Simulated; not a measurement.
# Ga2TeS (model structure): convergence and level of theory in optics

Aim: to see which settings the spectrum of Ga2TeS (model structure) depends on, and what each costs. The structure is a model built here, which may or may not match a known phase.

Method: DFT, PBE, plane-wave PAW, default files, scalar-relativistic, independent-particle optical response without local fields.

Most raw output is cut from this account.

## Step 1: Set-up

The cell holds 4 atoms: 1 Te, 2 Ga and 1 S. Cell: a = 3.856 Å, b = 3.856 Å, c = 33.552 Å, α = 90.0°, β = 90.0°, γ = 120.0°. All Se replaced by Te in a single layer of Ga2SeS. Vacuum lies along c. The height across the vacuum is the one that the program set for its solve, not the one typed.

## Step 2: Relaxation

The structure was built or cut out here, so it is relaxed before any spectrum is computed.

This step: DFT, PBE, plane-wave PAW, default files, scalar-relativistic, relaxation.

Input file input.yaml:

```yaml
crystal:
  lattice:
    - [3.85593787, 0.0, 0.0]
    - [-1.92796893, 3.33934015, 0.0]
    - [0.0, 0.0, 20.71316188]
  atoms:
    - { symbol: Te, position: [0.0, 0.0, 0.38229798] }
    - { symbol: Ga, position: [0.66666667, 0.33333333, 0.56615765] }
    - { symbol: Ga, position: [0.66666667, 0.33333333, 0.4426425] }
    - { symbol: S, position: [0.0, 0.0, 0.61770202] }
  periodic: [true, true, false]
kpoints:
  mp_grid: { grid: [8, 8, 1] }
scf:
  occupations: { method: fermi_dirac, width: 0.05 }
hamiltonian:
  xc: pbe
  pseudopotentials: { kind: paw }
output:
  forces: true
  stress: true
relax:
  f_tol: 0.02
  max_steps: 50
  cell: {}
```

Started as:

```sh
$ dft run input.yaml --threads 4 --pin off --max-ram 8192MiB --backend cpu --events-out ev --progress --plain --runs-dir out
```

Wall time 5.4 s (4 threads of AMD EPYC 9R45, shared host); peak memory 0.8 GiB.

With the open boundary the program solves in a cell lengthened to 33.6 Å along the normal; volumes below are of that cell.

The steps of the relaxation:

```csv
step,energy less that of the first step (eV),largest force component (eV/Å),volume (Å³)
1,0.0000,1.6244,432.02
2,-0.0898,0.8987,439.87
3,-0.1378,0.0747,442.57
4,-0.1384,0.0059,441.45
5*,-0.1388,0.0059,441.45
```

Relaxation steps marked * repeat the geometry before them on a plane-wave basis chosen anew for their cell, so energy and pressure can jump there.

The run keeps the 6 symmetry operations that it works with, so distortions that break them were not tested.

```csv
cell as run,before,after,change
a (Å),3.856,3.898,+1.1 %
b (Å),3.856,3.898,+1.1 %
```

The atoms that moved most (Å, along periodic axes as changes of fractional coordinates times the final cell, across vacuum about the mean position):

```csv
atom,dx,dy,dz,length
Ga3,0.000,0.000,0.103,0.103
S4,0.000,0.000,-0.097,0.097
Te1,0.000,0.000,-0.020,0.020
Ga2,0.000,0.000,0.014,0.014
```

Final coordinates:

```xyz
4
Lattice="3.8978 0.0000 0.0000 -1.9489 3.3756 0.0000 0.0000 0.0000 33.5519" Properties=species:S:1:pos:R:3
Te    0.0000    0.0000    7.8986
Ga    1.9489    1.1252   11.7411
Ga    1.9489    1.1252    9.2717
S     0.0000    0.0000   12.6972
```

The relaxation ends with a largest force component of 0.0059 eV/Å.

## Step 3: Spectrum

With the density converged, the vertical transitions are summed over the zone.

This step: DFT, PBE, plane-wave PAW, default files, scalar-relativistic, independent-particle optical response without local fields.

Input file input.yaml:

```yaml
crystal:
  lattice:
    - [3.8977709551, -2.9e-09, 0.0]
    - [-1.948885475, 3.3755686667, 0.0]
    - [0.0, 0.0, 33.5519239755]
  atoms:
    - { symbol: Te, position: [0.0, 0.0, 0.2354137336] }
    - { symbol: Ga, position: [0.6666666667, 0.3333333333, 0.3499386718] }
    - { symbol: Ga, position: [0.6666666667, 0.3333333333, 0.2763398136] }
    - { symbol: S, position: [0.0, 0.0, 0.3784334656] }
  periodic: [true, true, false]
kpoints:
  mp_grid: { grid: [8, 8, 1] }
scf:
  occupations: { method: fixed }
hamiltonian:
  xc: pbe
  pseudopotentials: { kind: paw }
output:
  optics:
    e_range: [0, 12]
    de: 0.05
    sigma: 0.1
    nscf_kmesh: { grid: [15, 15, 1] }
    bands: { spectra_wanted_up_to: 12 }
```

Run time: 29 s. Hardware: 4 threads; peak memory 1.6 GiB; 1.8 min of CPU time.

Numbers from this step:

```
static polarisability along x                         : 5.650 Å
onset (0.5 % absorbance, or the direct gap if higher) : 2.385 eV
strongest absorbance peak                             : 3.427 eV
peak absorbance                                       : 27.41 %
least direct gap on the mesh                          : 0.9150 eV
bands summed                                          : 79
spectra valid up to                                   : 18.29 eV
program's estimate of the k-sum error in Im epsilon   : 0.04 %
electrons in the f-sum                                : 19.77
```

The absorbance of the free sheet, E ∥ x or y has structure finer than the step of the table below, so its rows give means over 0.5 eV, whole bins alone (the curve runs from 0 to 12 eV). Peaks (eV: height): 3.45: 27.3, 4.40: 25.1, 5.65: 21.0.

The absorbance of the free sheet, E ∥ x or y by photon energy; means over each step:

```csv
photon energy (eV),"absorbance of the free sheet, E ∥ x or y (%)"
0.5,2.9e-4
1.0,0.267
1.5,0.248
2.0,0.460
2.5,1.51
3.0,8.76
3.5,23.1
4.0,18.5
4.5,22.5
5.0,18.9
5.5,18.4
6.0,15.7
6.5,13.6
7.0,12.3
7.5,9.98
8.0,8.59
8.5,7.10
9.0,7.71
9.5,6.47
10.0,4.93
10.5,4.49
11.0,4.20
11.5,3.36
```

## Step 4: Sum at the mesh points, 14×14×1

How good is the plain sum over mesh points?

input.yaml, as its differences from that of step 3:

```diff
@@ -23,3 +23,4 @@
     sigma: 0.1
-    nscf_kmesh: { grid: [15, 15, 1] }
+    nscf_kmesh: { grid: [14, 14, 1] }
+    kdotp_interpolation: "off"
     bands: { spectra_wanted_up_to: 12 }
```

It took 14 s on 4 threads; peak memory 1.3 GiB; 52 s of CPU time.

This step gave:

- static polarisability along x: 5.696 Å
- spectra valid up to: 18.33 eV
- electrons in the f-sum: 19.78

The sum runs over mesh points 0.13 Å⁻¹ apart with no interpolation, so peaks are partly noise of the mesh and static values carry its error.

The absorbance of the free sheet has structure finer than the step of the table below, so its rows give means over 0.5 eV, whole bins alone (the curve runs from 0 to 12 eV). Peaks (eV: height): base run 3.45: 27.3, 4.40: 25.1, 5.65: 21.0; sum at the mesh points, 14×14×1 3.30: 29.7, 3.95: 24.7, 4.40: 26.0, 4.70: 24.8, 5.30: 20.1, 6.95: 14.5, 7.30: 16.9.

The runs together. Absorbance of the free sheet against photon energy; means over each step:

```csv
photon energy (eV),base run (%),"sum at the mesh points, 14×14×1 (%)"
0.5,2.9e-4,0.00213
1.0,0.267,0.275
1.5,0.248,0.207
2.0,0.460,0.609
2.5,1.51,1.60
3.0,8.76,8.58
3.5,23.1,21.0
4.0,18.5,20.3
4.5,22.5,22.8
5.0,18.9,17.7
5.5,18.4,18.8
6.0,15.7,16.8
6.5,13.6,12.1
7.0,12.3,12.5
7.5,9.98,10.4
8.0,8.59,8.25
8.5,7.10,7.01
9.0,7.71,7.75
9.5,6.47,6.78
10.0,4.93,4.60
10.5,4.49,4.67
11.0,4.20,4.19
11.5,3.36,3.40
```

The static polarisability goes from 5.65 to 5.70 Å and the least direct gap stays at 0.915 eV, in 47 % of the base run's time.

## Step 5: Functional LDA

The cell stays as it is, so only the potential changes with the functional.

This step: DFT, LDA, plane-wave PAW, default files, scalar-relativistic, independent-particle optical response without local fields.

input.yaml, as its differences from that of step 4:

```diff
@@ -16,3 +16,3 @@
 hamiltonian:
-  xc: pbe
+  xc: lda
   pseudopotentials: { kind: paw }
@@ -23,4 +23,3 @@
     sigma: 0.1
-    nscf_kmesh: { grid: [14, 14, 1] }
-    kdotp_interpolation: "off"
+    nscf_kmesh: { grid: [15, 15, 1] }
     bands: { spectra_wanted_up_to: 12 }
```

Wall time 28 s (4 threads); peak memory 1.5 GiB; 1.8 min of CPU time.

Numbers from this step:

```
static polarisability along x                         : 6.055 Å
onset (0.5 % absorbance, or the direct gap if higher) : 1.638 eV
strongest absorbance peak                             : 3.324 eV
peak absorbance                                       : 27.73 %
least direct gap on the mesh                          : 0.7689 eV
bands summed                                          : 78
spectra valid up to                                   : 18.25 eV
program's estimate of the k-sum error in Im epsilon   : 0.05 %
electrons in the f-sum                                : 19.74
```

The absorbance of the free sheet has structure finer than the step of the table below, so its rows give means over 0.5 eV, whole bins alone (the curve runs from 0 to 12 eV). Peaks (eV: height): base run 3.45: 27.3, 4.40: 25.1, 5.65: 21.0; functional LDA 3.30: 27.6, 4.25: 25.4, 5.55: 21.3.

The runs together. The absorbance of the free sheet by photon energy; means over each step:

```csv
photon energy (eV),base run (%),functional LDA (%)
0.5,2.9e-4,0.0244
1.0,0.267,0.355
1.5,0.248,0.343
2.0,0.460,0.502
2.5,1.51,2.75
3.0,8.76,12.3
3.5,23.1,22.2
4.0,18.5,20.3
4.5,22.5,20.9
5.0,18.9,18.3
5.5,18.4,18.5
6.0,15.7,15.0
6.5,13.6,13.6
7.0,12.3,12.0
7.5,9.98,8.95
8.0,8.59,8.36
8.5,7.10,6.83
9.0,7.71,7.35
9.5,6.47,6.24
10.0,4.93,4.80
10.5,4.49,4.44
11.0,4.20,4.07
11.5,3.36,3.26
```

The static polarisability goes from 5.65 to 6.05 Å, the least direct gap goes from 0.915 to 0.769 eV, the onset goes from 2.39 to 1.64 eV and the strongest peak goes from 3.43 to 3.32 eV, at about the same cost.

## Step 6: One more variant

In this try the input is made faulty on purpose, to show what that does.

This step: DFT, PBE, plane-wave PAW, default files, scalar-relativistic, independent-particle optical response without local fields.

input.yaml, as its differences from that of step 5:

```diff
@@ -15,4 +15,5 @@
   occupations: { method: fixed }
+  max_iter: 60
 hamiltonian:
-  xc: lda
+  xc: pbe
   pseudopotentials: { kind: paw }
@@ -21,4 +22,4 @@
     e_range: [0, 12]
-    de: 0.05
-    sigma: 0.1
+    de: 1.0
+    sigma: 0.05
     nscf_kmesh: { grid: [15, 15, 1] }
```

It took 29 s on 4 threads; peak memory 1.5 GiB; 1.8 min of CPU time.

The run finished. A setting was moved off its sound value on purpose, so it serves as a test and not as the result.

The fault put into the input: rows far coarser than the lines (output.optics.de = 1.0 and output.optics.sigma = 0.05).

The base run's input doesn't have this fault.

## Step 7: Uniaxial strain, x +4.0 %

Deforming the cell changes overlaps and with them gaps and oscillator strengths.

input.yaml, as its differences from that of step 6:

```diff
@@ -2,4 +2,4 @@
   lattice:
-    - [3.8977709551, -2.9e-09, 0.0]
-    - [-1.948885475, 3.3755686667, 0.0]
+    - [4.0536817933, -2.9e-09, 0.0]
+    - [-2.026840894, 3.3755686667, 0.0]
     - [0.0, 0.0, 33.5519239755]
@@ -15,3 +15,2 @@
   occupations: { method: fixed }
-  max_iter: 60
 hamiltonian:
@@ -22,5 +21,5 @@
     e_range: [0, 12]
-    de: 1.0
-    sigma: 0.05
-    nscf_kmesh: { grid: [15, 15, 1] }
+    de: 0.05
+    sigma: 0.1
+    nscf_kmesh: { grid: [14, 14, 1] }
     bands: { spectra_wanted_up_to: 12 }
```

Run time: 57 s. Hardware: 4 threads; peak memory 2.5 GiB.

This step gave:

| Item | Value |
| --- | --- |
| static polarisability along x | 5.872 Å |
| onset (0.5 % absorbance, or the direct gap if higher) | 1.041 eV |
| strongest absorbance peak | 3.396 eV |
| peak absorbance | 26.76 % |
| least direct gap on the mesh | 0.8391 eV |
| bands summed | 80 |
| spectra valid up to | 18.14 eV |
| program's estimate of the k-sum error in Im epsilon | 0.14 % |
| electrons in the f-sum | 19.68 |

The atoms keep their fractional positions in the strained cell; they aren't relaxed.

The static polarisability goes from 5.65 to 5.87 Å, the least direct gap goes from 0.915 to 0.839 eV, the onset goes from 2.39 to 1.04 eV and the strongest peak goes from 3.43 to 3.40 eV, at 2.0 times the base run's time.

## Step 8: Coarser mesh, 9×9×1

The spectrum is a sum over the zone, so the mesh is the first thing to converge.

input.yaml, as its differences from that of step 7:

```diff
@@ -2,4 +2,4 @@
   lattice:
-    - [4.0536817933, -2.9e-09, 0.0]
-    - [-2.026840894, 3.3755686667, 0.0]
+    - [3.8977709551, -2.9e-09, 0.0]
+    - [-1.948885475, 3.3755686667, 0.0]
     - [0.0, 0.0, 33.5519239755]
@@ -23,3 +23,3 @@
     sigma: 0.1
-    nscf_kmesh: { grid: [14, 14, 1] }
+    nscf_kmesh: { grid: [9, 9, 1] }
     bands: { spectra_wanted_up_to: 12 }
```

Run time: 16 s. Hardware: 4 threads; peak memory 1.4 GiB; 60 s of CPU time.

This step gave:

| Quantity | Value |
| --- | --- |
| static polarisability along x | 5.650 Å |
| onset (0.5 % absorbance, or the direct gap if higher) | 2.385 eV |
| strongest absorbance peak | 3.427 eV |
| peak absorbance | 27.39 % |
| least direct gap on the mesh | 0.9150 eV |
| bands summed | 79 |
| spectra valid up to | 18.29 eV |
| program's estimate of the k-sum error in Im epsilon | 0.1 % |
| electrons in the f-sum | 19.78 |

The absorbance of the free sheet has structure finer than the step of the table below, so its rows give means over 0.25 eV, whole bins alone (the curve runs from 0 to 12 eV). Peaks (eV: height): base run 3.450: 27.3, 4.400: 25.1, 5.650: 21.0; coarser mesh, 9×9×1 3.450: 27.2, 4.400: 25.1, 5.650: 21.0.

The runs together. The absorbance of the free sheet by photon energy; means over each step:

```csv
photon energy (eV),base run (%),"coarser mesh, 9×9×1 (%)"
0.50,0,0
0.75,0.0302,0.0300
1.00,0.346,0.346
1.25,0.279,0.280
1.50,0.209,0.210
1.75,0.394,0.393
2.00,0.472,0.471
2.25,0.443,0.444
2.50,1.27,1.27
2.75,4.25,4.25
3.00,7.91,7.91
3.25,18.5,18.5
3.50,24.9,24.9
3.75,18.7,18.7
4.00,18.0,18.0
4.25,21.5,21.5
4.50,23.5,23.5
4.75,19.3,19.3
5.00,19.3,19.3
5.25,17.6,17.6
5.50,18.1,18.1
5.75,19.3,19.3
6.00,15.2,15.2
6.25,13.6,13.6
6.50,13.9,13.9
6.75,13.3,13.3
7.00,12.1,12.1
7.25,12.0,12.0
7.50,9.88,9.88
7.75,8.33,8.33
8.00,8.66,8.66
8.25,8.14,8.14
8.50,6.98,6.98
8.75,6.87,6.87
9.00,7.89,7.89
9.25,7.45,7.45
9.50,6.74,6.74
9.75,5.52,5.52
10.00,4.93,4.93
10.25,4.32,4.32
10.50,4.75,4.75
10.75,4.28,4.28
11.00,4.21,4.21
11.25,3.94,3.94
11.50,3.27,3.28
11.75,3.07,3.07
```

The static polarisability stays at 5.65 Å, the least direct gap stays at 0.915 eV, the onset stays at 2.39 eV and the strongest peak stays at 3.43 eV, in 57 % of the base run's time.

## Step 9: Runs side by side

Missteps, static runs and runs along another axis are left out of this table.

Times are for 4 threads of AMD EPYC 9R45, shared host. The runs compared:

```csv
no.,run,static polarisability along x (Å),least direct gap on the mesh (eV),time,memory (GiB)
1,spectrum,5.650,0.9150,29 s,1.6
2,"sum at the mesh points, 14×14×1 (k not converged)",5.696,0.9150,14 s,1.3
3,functional LDA,6.055,0.7689,28 s,1.5
4,"uniaxial strain, x +4.0 %",5.872,0.8391,57 s,2.5
5,"coarser mesh, 9×9×1",5.650,0.9150,16 s,1.4
```

## Step 10: Summary of results

```json
{"static polarisability along x": "5.65 Å", "onset (0.5 % absorbance, or the direct gap if higher)": "2.39 eV", "strongest absorbance peak": "3.43 eV", "peak absorbance": "27.4 %"}
```

What this shows: The static polarisability, missteps apart, moves most in “functional LDA” (+7 %) and “uniaxial strain, x +4.0 %” (+4 %). It changes by under 1 % in “sum at the mesh points, 14×14×1” and “coarser mesh, 9×9×1”. The absorbance passes 0.5 % only at 2.39 eV, 1.47 eV above the least direct gap: the lowest transitions are weak or forbidden for this polarisation, or few states take part. Across the runs of step 9 the static polarisability along x runs from 5.65 Å (spectrum) to 6.05 Å (functional LDA), while the wall time spans a factor of 4.2. Excitons and phonon-assisted transitions are missing, and so are local fields; PBE gaps are as a rule too small, which pulls the onset down and the polarisability up. In the base run ε includes the program's bounded estimate of what the bands above those summed add. Spin-orbit coupling is left out although heavy atoms are present. In the base run the cell is 33.6 Å high, and the in-plane polarisability is (ε − 1) times that height over 4π; a run in another cell uses its own height.

[Logs are printed without paths, hosts, clocks, repeated set-up lines and the standing remarks that a program may print on its own settings, such as how far it seeks lower states.]

[Hosts, paths, dates, database ids (printed as entryN), source tags and the programs' standing remarks are cut or masked in the printed files.]
